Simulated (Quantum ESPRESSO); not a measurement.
Records of electronic-structure calculations.

```
Li2O: optical spectrum from first principles
1.0
     0.00000    2.30500    2.30500
     2.30500    0.00000    2.30500
     2.30500    2.30500    0.00000
O Li
1 2
Direct
  0.00000 0.00000 0.00000
  0.75000 0.75000 0.75000
  0.25000 0.25000 0.25000
# method: DFT, PBE, plane waves with norm-conserving potentials (PseudoDojo), scalar-relativistic, independent-particle optical response without local fields and without the non-local commutator (and 2 further levels or steps)
# program: Quantum ESPRESSO 7.5
# settings of one run: response mesh 12×12×12, line width 0.4 eV, cutoff 90 Ry
# cost: 4 runs, 3.1 min in all on 4 MPI ranks of Arm Neoverse V1, shared host (the runs of this entry)
# notes: Excitons and phonon-assisted transitions are missing, and so are local fields; PBE gaps are as a rule too small, which pulls the onset down and ε∞ up. epsilon.x leaves out the commutator of the non-local potential, so its intensities are off, as a rule too high.
# electronic dielectric constant ε∞, mean over x, y and z (by symmetry where fewer were run) (independent particles): 3.51
# main peak of Im epsilon, first axis: 7.39 eV
```

[Machine, clock, banner and «Message from routine» lines are left out of the logs.]

[Logs are printed without paths, hosts, clocks, repeated set-up lines and the standing remarks that a program may print on its own settings, such as how far it seeks lower states.]

[Hosts, paths, dates, database ids (printed as entryN), source tags and the programs' standing remarks are cut or masked in the printed files.]
